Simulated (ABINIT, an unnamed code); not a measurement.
# CsI (Pm-3m): zone-centre phonons

Aim: the zone-centre modes of CsI (Pm-3m).

Calculated with ABINIT 10.8.3; DFT LDA, scalar-relativistic, plane waves, PseudoDojo norm-conserving pseudopotentials.

## (1) Set-up

It takes space group Pm-3m (No. 221, cubic). The conventional cell has a = 4.400 Å, b = 4.400 Å, c = 4.400 Å, α = 90.00°, β = 90.00°, γ = 90.00°. Nearest to Cs lie 8 I at 3.81 Å. Nearest to I lie 8 Cs at 3.81 Å. Farther neighbours and most contacts between anions are not listed.

## (2) Relaxing the cell and atoms

The harmonic expansion needs vanishing forces, and a free crystal bears no stress, so cell and atoms are brought to rest. Stress is more sensitive to the basis than forces are: the last 3 Ha under the cutoff are smoothed with ecutsm, and the cutoff is raised above that of the later runs.

The starting cell comes from a relaxation made beforehand in the unnamed code (LDA, PseudoDojo NC).

relax.abi reads:

```
# relaxation
ionmov 2
optcell 2
dilatmx 1.08
ntime 40
tolmxf 1.0d-05
tolvrs 1.0d-14
prtwf 0
prtden 0
chksymtnons 0

# basis, mesh and filling
ecut 39.0
ecutsm 3.0
ngkpt 6 6 6
nshiftk 1
shiftk 0.0 0.0 0.0
istwfk *1
occopt 1
nband 8
nstep 100
diemac 9.0
prtebands 0
prtgsr 0
useylm 1

# cell and atoms
acell 8.314008246 8.314008246 8.314008246
rprim 
    1.0 0.0 0.0
    0.0 1.0 0.0
    0.0 0.0 1.0
ntypat 2
znucl 55 53
natom 2
typat 1 2
xred 
    0.0 0.0 0.0
    0.5 0.5 0.5
pp_dirpath "./pseudo"
pseudos "Cs.upf, I.upf"
```

On the command line:

```sh
> OMP_NUM_THREADS=1 mpirun -n 2 abinit relax.abi > relax.log
```

Numbers of over 12 decimals in the logs are rounded to 6 here.

relax.abo, the main output file:

```text
[banners, grids, parts of the stress and lines that vanish by symmetry left out]
- input  file    -> relax.abi
- output file    -> relax.abo
- root for input  files -> relaxi
[...]
Symmetries : space group Pm -3 m (#221); Bravais cP (primitive cubic)
[...]
mpw =        8480          nfft =      157464          nkpt =          20
[...]
== DATASET  1 ==================================================================
[...]
cutoff_energies: {ecut:  39.0, pawecutdg:  -1.0, }
[...]
ETOT  1  -36.560050052747    -3.656E+01 1.911E-02 9.072E+01
 ETOT  2  -36.569883544748    -9.833E-03 1.302E-05 1.443E+00
 ETOT  3  -36.569958901165    -7.536E-05 1.004E-06 1.799E-01
 ETOT  4  -36.569964315486    -5.414E-06 2.218E-07 2.569E-03
 ETOT  5  -36.569964471369    -1.559E-07 2.207E-08 1.812E-05
[...]
At SCF step   14       vres2   =  1.02E-15 < tolvrs=  1.00E-14 =>converged.
[...]
sigma(1 1)= -3.96539608E-07  sigma(3 2)=  0.00000000E+00
  sigma(2 2)= -3.96539608E-07  sigma(3 1)=  0.00000000E+00
  sigma(3 3)= -3.96539608E-07  sigma(2 1)=  0.00000000E+00
[...]
convergence: {deltae: -3.624E-13, res2:  1.021E-15, residm:  1.373E-16, diffor: null, }
etotal    :  -3.65699645E+01
[...]
ETOT  1  -36.569964486777    -3.657E+01 7.597E-13 1.008E-05
[...]
At SCF step    8       vres2   =  6.91E-16 < tolvrs=  1.00E-14 =>converged.
[...]
sigma(1 1)= -3.75866692E-07  sigma(3 2)=  0.00000000E+00
  sigma(2 2)= -3.75866692E-07  sigma(3 1)=  0.00000000E+00
  sigma(3 3)= -3.75866692E-07  sigma(2 1)=  0.00000000E+00
[...]
convergence: {deltae: -2.103E-12, res2:  6.907E-16, residm:  5.443E-19, diffor: null, }
etotal    :  -3.65699645E+01
[...]
ETOT  1  -36.569964394190    -3.657E+01 7.737E-11 3.340E-03
[...]
ETOT  9  -36.569964557570     6.466E-13 1.810E-17 7.196E-14
 ETOT 10  -36.569964557570    -2.132E-13 1.718E-18 4.979E-15
 At SCF step   10       vres2   =  4.98E-15 < tolvrs=  1.00E-14 =>converged.
[...]
sigma(1 1)= -4.56136298E-10  sigma(3 2)=  0.00000000E+00
  sigma(2 2)= -4.56136298E-10  sigma(3 1)=  0.00000000E+00
  sigma(3 3)= -4.56136298E-10  sigma(2 1)=  0.00000000E+00
[...]
convergence: {deltae: -2.132E-13, res2:  4.979E-15, residm:  1.718E-18, diffor: null, }
etotal    :  -3.65699646E+01
[...]
At Broyd/MD step   3, gradients are converged :
[...]
sigma(1 1)= -4.56136298E-10  sigma(3 2)=  0.00000000E+00
  sigma(2 2)= -4.56136298E-10  sigma(3 1)=  0.00000000E+00
  sigma(3 3)= -4.56136298E-10  sigma(2 1)=  0.00000000E+00
[...]
- sigma(1 1)= -1.34199932E-05  sigma(3 2)=  0.00000000E+00
- sigma(2 2)= -1.34199932E-05  sigma(3 1)=  0.00000000E+00
- sigma(3 3)= -1.34199932E-05  sigma(2 1)=  0.00000000E+00
[...]
fcart     -0.0000000000E+00 -0.0000000000E+00 -0.0000000000E+00
           strten     -4.5613629800E-10 -4.5613629844E-10 -4.5613629800E-10
================================================================================

[key lines of the parts left out:]
pressure_GPa:   1.3420E-05
Total energy (etotal) [Ha]= -3.65699645575704E+01
```

It took 58 s on 2 MPI ranks of Arm Neoverse V2, shared host.

Little changed from the start: no atom moved by 0.005 Å and no cell edge by 0.1 %.

This step gave:

- volume per atom: 42.61 Å³
- pressure: 1.34e-5 GPa

## (3) Ground state

First-order wavefunctions inherit every error of the ground state, hence the very tight tolvrs. The mesh is shifted off Γ, since shifted meshes converge sums over the zone faster.

gs.abi reads:

```
# ground state
tolvrs 1.0d-16
prtden 1
prtwf 1

# basis, mesh and filling
ecut 31.0
ngkpt 6 6 6
nshiftk 1
shiftk 0.5 0.5 0.5
istwfk *1
occopt 1
nband 8
nstep 100
diemac 9.0
prtebands 0
prtgsr 0
useylm 1

# cell and atoms
acell 8.315906634 8.315906634 8.315906634
rprim 
    1.0 0.0 0.0
    0.0 1.0 0.0
    0.0 0.0 1.0
ntypat 2
znucl 55 53
natom 2
typat 1 2
xred 
    0.0 0.0 0.0
    0.5 0.5 0.5
pp_dirpath "./pseudo"
pseudos "Cs.upf, I.upf"
```

On the command line:

```sh
> OMP_NUM_THREADS=1 mpirun -n 2 abinit gs.abi > gs.log
```

gs.abo, the main output file:

```text
[banners, grids, parts of the stress and lines that vanish by symmetry left out]
- input  file    -> gs.abi
- output file    -> gs.abo
- root for input  files -> gsi
[...]
Symmetries : space group Pm -3 m (#221); Bravais cP (primitive cubic)
[...]
mpw =        4749          nfft =       91125          nkpt =          10
[...]
== DATASET  1 ==================================================================
[...]
cutoff_energies: {ecut:  31.0, pawecutdg:  -1.0, }
[...]
ETOT  1  -36.560517189292    -3.656E+01 9.698E-03 5.139E+01
 ETOT  2  -36.569820782468    -9.304E-03 7.617E-06 6.926E-01
 ETOT  3  -36.569871763450    -5.098E-05 6.924E-07 8.267E-02
 ETOT  4  -36.569876014179    -4.251E-06 1.495E-07 8.947E-04
 ETOT  5  -36.569876135832    -1.217E-07 1.282E-08 3.121E-05
[...]
ETOT 16  -36.569876147497     1.720E-12 5.666E-19 7.366E-15
 ETOT 17  -36.569876147498    -1.741E-12 8.488E-21 7.414E-17
 At SCF step   17       vres2   =  7.41E-17 < tolvrs=  1.00E-16 =>converged.
[...]
sigma(1 1)=  2.13437622E-06  sigma(3 2)=  0.00000000E+00
  sigma(2 2)=  2.13437622E-06  sigma(3 1)=  0.00000000E+00
  sigma(3 3)=  2.13437622E-06  sigma(2 1)=  0.00000000E+00
[...]
convergence: {deltae: -1.741E-12, res2:  7.414E-17, residm:  8.488E-21, diffor: null, }
etotal    :  -3.65698761E+01
[...]
sigma(1 1)=  2.13437622E-06  sigma(3 2)=  0.00000000E+00
  sigma(2 2)=  2.13437622E-06  sigma(3 1)=  0.00000000E+00
  sigma(3 3)=  2.13437622E-06  sigma(2 1)=  0.00000000E+00
[...]
- sigma(1 1)=  6.27955164E-02  sigma(3 2)=  0.00000000E+00
- sigma(2 2)=  6.27955164E-02  sigma(3 1)=  0.00000000E+00
- sigma(3 3)=  6.27955164E-02  sigma(2 1)=  0.00000000E+00
[...]
fcart     -0.0000000000E+00 -0.0000000000E+00 -0.0000000000E+00
           strten      2.1343762199E-06  2.1343762199E-06  2.1343762199E-06
================================================================================

[key lines of the parts left out:]
pressure_GPa:  -6.2796E-02
```

Elapsed: 11 s, on 2 MPI ranks; 22 s of CPU time.

Read from the output:

```
pressure : -0.06280 GPa
```

The cell stands at -0.063 GPa, close enough for phonons.

## (4) The gap at rest

Empty bands on the ground state's density check that the gap assumed so far is there in this cell.

gap.abi reads:

```
# empty bands on the ground state's density
iscf -2
getden_filepath "gso_DEN"
tolwfr 1.0d-12
nbdbuf 2
prtwf 0

# basis, mesh and filling
ecut 31.0
ngkpt 6 6 6
nshiftk 1
shiftk 0.0 0.0 0.0
istwfk *1
occopt 1
nband 12
nstep 100
diemac 9.0
prtebands 0
prtgsr 0
useylm 1

# cell and atoms
acell 8.315906634 8.315906634 8.315906634
rprim 
    1.0 0.0 0.0
    0.0 1.0 0.0
    0.0 0.0 1.0
ntypat 2
znucl 55 53
natom 2
typat 1 2
xred 
    0.0 0.0 0.0
    0.5 0.5 0.5
pp_dirpath "./pseudo"
pseudos "Cs.upf, I.upf"
```

On the command line:

```sh
> OMP_NUM_THREADS=1 mpirun -n 2 abinit gap.abi > gap.log
```

gap.abo, the main output file:

```text
[banners, grids, parts of the stress and lines that vanish by symmetry left out]
- input  file    -> gap.abi
- output file    -> gap.abo
- root for input  files -> gapi
[...]
Symmetries : space group Pm -3 m (#221); Bravais cP (primitive cubic)
[...]
mpw =        4780          nfft =       91125          nkpt =          20
[...]
== DATASET  1 ==================================================================
[...]
cutoff_energies: {ecut:  31.0, pawecutdg:  -1.0, }
[...]
-outvars: echo values of variables after computation
            acell      8.3159066340E+00  8.3159066340E+00  8.3159066340E+00 Bohr
================================================================================
```

Wall time 18 s (2 MPI ranks); 35 s of CPU time.

This step gave:

```
gap on the k-mesh : 3.804 eV
```

In this cell the gap on the mesh is 3.8 eV, indirect (smallest direct 3.9 eV), so fixed occupations hold.

## (5) Zone-centre response

The derivative of the wavefunctions by k comes first, since the response to a field is built on it; then the field and the displacements that symmetry doesn't supply are solved at q = 0.

It reads the wavefunctions written in step 3.

dfpt_gamma.abi reads:

```
ndtset 2

# common to the responses
getwfk_filepath "gso_WFK"
kptopt 2
nqpt 1
qpt 0.0 0.0 0.0
asr 0
chneut 0

# d/dk
rfelfd1 2
rfdir1 1 1 1
iscf1 -3
tolwfr1 1.0d-20

# displacements, field
rfphon2 1
rfatpol2 1 2
rfdir2 1 1 1
rfelfd2 3
getddk2 1
tolvrs2 1.0d-10
prtwf2 0

# basis, mesh and filling
ecut 31.0
ngkpt 6 6 6
nshiftk 1
shiftk 0.5 0.5 0.5
istwfk *1
occopt 1
nband 8
nstep 100
diemac 9.0
prtebands 0
prtgsr 0
useylm 1

# cell and atoms
acell 8.315906634 8.315906634 8.315906634
rprim 
    1.0 0.0 0.0
    0.0 1.0 0.0
    0.0 0.0 1.0
ntypat 2
znucl 55 53
natom 2
typat 1 2
xred 
    0.0 0.0 0.0
    0.5 0.5 0.5
pp_dirpath "./pseudo"
pseudos "Cs.upf, I.upf"
```

On the command line:

```sh
> OMP_NUM_THREADS=1 mpirun -n 2 abinit dfpt_gamma.abi > dfpt_gamma.log
```

dfpt_gamma.abo, the main output file:

```text
[banners, grids, parts of the stress and lines that vanish by symmetry left out]
- input  file    -> dfpt_gamma.abi
- output file    -> dfpt_gamma.abo
- root for input  files -> dfpt_gammai
[...]
DATASET    1 : space group Pm -3 m (#221); Bravais cP (primitive cubic)
[...]
nfft =       91125          nkpt =         108
[...]
DATASET    2 : space group Pm -3 m (#221); Bravais cP (primitive cubic)
[...]
nfft =       91125          nkpt =         108
[...]
== DATASET  1 ==================================================================
[...]
cutoff_energies: {ecut:  31.0, pawecutdg:  -1.0, }
[...]
- 53.00000   7.00000  180309                  znucl, zion, pspdat
[...]
Perturbation : derivative vs k along direction   1
[...]
-ETOT  1  -10.573662372748     -1.057E+01 2.096E-02 0.000E+00
 ETOT  2  -10.580445453332     -6.783E-03 3.846E-04 0.000E+00
 ETOT  3  -10.580813516349     -3.681E-04 3.432E-05 0.000E+00
 ETOT  4  -10.580844043839     -3.053E-05 3.660E-06 0.000E+00
 ETOT  5  -10.580846940225     -2.896E-06 3.322E-07 0.000E+00
[...]
At SCF step   20   max residual=  9.99E-21 < tolwfr=  1.00E-20 =>converged.
[...]
Perturbation : derivative vs k along direction   2
[...]
-ETOT  1  -10.573690961209     -1.057E+01 1.570E-02 0.000E+00
[...]
At SCF step   20   max residual=  9.99E-21 < tolwfr=  1.00E-20 =>converged.
[...]
Perturbation : derivative vs k along direction   3
[...]
-ETOT  1  -10.573662359346     -1.057E+01 2.096E-02 0.000E+00
[...]
At SCF step   20   max residual=  9.99E-21 < tolwfr=  1.00E-20 =>converged.
[...]
1        1       1.4349151094    0.0000000000
     1        2       0.0000000000    0.0000000000
     1        3       0.0000000000    0.0000000000
     2        1       0.0000000000    0.0000000000
     2        2       1.4349151093   -0.0000000000
     2        3       0.0000000000    0.0000000000
     3        1       0.0000000000    0.0000000000
     3        2       0.0000000000    0.0000000000
     3        3       1.4349151093    0.0000000000
[...]
== DATASET  2 ==================================================================
[...]
cutoff_energies: {ecut:  31.0, pawecutdg:  -1.0, }
[...]
Perturbation : displacement of atom   1   along direction   1
[...]
-ETOT  1   1.156221     -6.659E+02 3.193E+00 1.024E+02
[...]
At SCF step   11       vres2   =  7.20E-11 < tolvrs=  1.00E-10 =>converged.
[...]
Perturbation : displacement of atom   2   along direction   1
[...]
-ETOT  1   1.035777     -3.137E+02 3.348E+00 8.098E+02
[...]
At SCF step   12       vres2   =  4.86E-11 < tolvrs=  1.00E-10 =>converged.
[...]
Perturbation : homogeneous electric field along direction   1
[...]
-ETOT  1  -60.258921825737     -6.026E+01 4.328E-01 3.328E+04
[...]
ETOT 12  -70.617929729289     -8.104E-11 1.739E-11 3.629E-09
 ETOT 13  -70.617929729299     -9.564E-12 2.227E-12 4.801E-11
 At SCF step   13       vres2   =  4.80E-11 < tolvrs=  1.00E-10 =>converged.
[...]
Dielectric tensor, in cartesian coordinates,
[...]
1    4   1    4         3.7030588604        -0.0000000000
   1    4   2    4        -0.0000000000        -0.0000000000
   1    4   3    4        -0.0000000000        -0.0000000000
   2    4   1    4        -0.0000000000        -0.0000000000
   2    4   2    4         3.7030588604        -0.0000000000
   2    4   3    4        -0.0000000000        -0.0000000000
   3    4   1    4        -0.0000000000        -0.0000000000
   3    4   2    4        -0.0000000000        -0.0000000000
   3    4   3    4         3.7030588604        -0.0000000000
  Effective charges, in cartesian coordinates,
[...]
1    1   1    4         1.3170173065         0.0000000000
   2    1   1    4         0.0000000000         0.0000000000
   3    1   1    4         0.0000000000         0.0000000000
   1    2   1    4        -1.3122855058         0.0000000000
   2    2   1    4         0.0000000000         0.0000000000
[...]
Effective charges, in cartesian coordinates,
[...]
2    4   1    2         0.0000000000         0.0000000000
   3    4   1    2         0.0000000000         0.0000000000
   1    4   2    2         0.0000000000         0.0000000000
   2    4   2    2        -1.3122857002         0.0000000000
   3    4   2    2         0.0000000000         0.0000000000
   1    4   3    2         0.0000000000         0.0000000000
   2    4   3    2         0.0000000000         0.0000000000
   3    4   3    2        -1.3122857002         0.0000000000
  Phonon wavevector (reduced coordinates) :  0.00000  0.00000  0.00000
 Phonon energies in Hartree :
[...]
Phonon frequencies in cm-1    :
- -8.471938E-02 -8.471885E-02 -8.471729E-02  6.842869E+01  6.842869E+01
-  6.842869E+01
  Phonon at Gamma, with non-analyticity in the
[...]
Phonon energies in Hartree :
[...]
Phonon frequencies in cm-1    :
- -8.471938E-02 -8.471885E-02 -8.214746E-03  6.842869E+01  6.842869E+01
-  9.398653E+01
  Phonon at Gamma, with non-analyticity in the
[...]
Phonon energies in Hartree :
[...]
Phonon frequencies in cm-1    :
- -8.471938E-02 -8.471729E-02 -8.230813E-03  6.842869E+01  6.842869E+01
-  9.398653E+01
  Phonon at Gamma, with non-analyticity in the
[...]
Phonon energies in Hartree :
[...]
Phonon frequencies in cm-1    :
- -8.471885E-02 -8.471729E-02 -8.236220E-03  6.842869E+01  6.842869E+01
-  9.398653E+01
[...]
fcart2     0.0000000000E+00  0.0000000000E+00  0.0000000000E+00
           strten2     0.0000000000E+00  0.0000000000E+00  0.0000000000E+00
================================================================================
```

The job ended after 6.3 min (2 MPI ranks; 13 min of CPU time).

This step gave:

| Property | Result |
| --- | --- |
| miss of the charge sum rule | 0.004732 e |
| largest acoustic frequency at the zone centre before the sum rule | -0.08 cm⁻¹ |
| highest optical zone-centre mode (no LO-TO term) | 68.43 cm⁻¹ |
| lowest optical zone-centre mode | 68.43 cm⁻¹ |
| mean high-frequency dielectric constant | 3.703 |
| largest Born charge in size (third of the trace) | 1.317 e |

Born charge (rows field, columns displacement), before the sum rule (e), principal values of the symmetric part by kind of site:

```csv
atom,atoms with these values,low,middle,high,mean
Cs1,1,1.32,1.32,1.32,1.32
I2,1,-1.31,-1.31,-1.31,-1.31
```

In full for Cs1:

```
1.32 0.00 0.00
0.00 1.32 0.00
0.00 0.00 1.32
```

High-frequency dielectric tensor:

```
3.70 0.00 0.00
0.00 3.70 0.00
0.00 0.00 3.70
```

The acoustic modes at Γ come out as far as 0.1 cm⁻¹ from zero, where they should vanish, a small numerical error; the Born charges miss their sum rule by 0.0047 e, which is good.

[end of part 1 of 3]

[Host names and launcher messages were left out of these logs when they were recorded.]

[Logs are printed without paths, hosts, clocks, repeated set-up lines and the standing remarks that a program may print on its own settings, such as how far it seeks lower states.]

[Hosts, paths, dates, database ids (printed as entryN), source tags and the programs' standing remarks are cut or masked in the printed files.]
